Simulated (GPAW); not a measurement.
# Calculated records

```
BN: optical spectrum from first principles
1.0
     2.49824    0.00000    0.00000
    -1.24912    2.16354    0.00000
     0.00000    0.00000    6.63570
N B
2 2
Direct
  0.66667 0.33333 0.25000
  0.33333 0.66667 0.75000
  0.66667 0.33333 0.75000
  0.33333 0.66667 0.25000
# method: DFT, PBE, plane-wave PAW (GPAW data sets), scalar-relativistic, RPA, optical limit (and 2 further levels or steps)
# program: GPAW 26.7.0
# settings of one run: response mesh 15×15×5, line width 0.12 eV, local field cutoff 50 eV, cutoff 550 eV, RPA kernel
# cost: 3 runs, 1.7 min in all on 1 thread of Arm Neoverse V1, shared host (the runs of this entry)
# notes: The database entry behind the starting cell differs from later determinations by our own check (about 0.3 % short, minor phase). Excitons and phonon-assisted transitions are missing; PBE gaps are as a rule too small, which pulls the onset down and ε∞ up. Distinct maxima of Im ε, read by a parabola through the highest points, lie at 5.29 eV (7.6), 5.90 eV (12) and 6.57 eV (5.3) for E ∥ x.
# electronic dielectric constant ε∞, mean over x, y and z (by symmetry where fewer were run) (RPA): 3.92
# main peak of Im epsilon, first axis: 5.90 eV
# centre of weight of the strongest loss peak in the window, first axis: 8.02 eV
```

[Machine, clock and banner lines and Python warnings are left out of the logs.]

[Logs are printed without paths, hosts, clocks, repeated set-up lines and the standing remarks that a program may print on its own settings, such as how far it seeks lower states.]

[Hosts, paths, dates, database ids (printed as entryN), source tags and the programs' standing remarks are cut or masked in the printed files.]
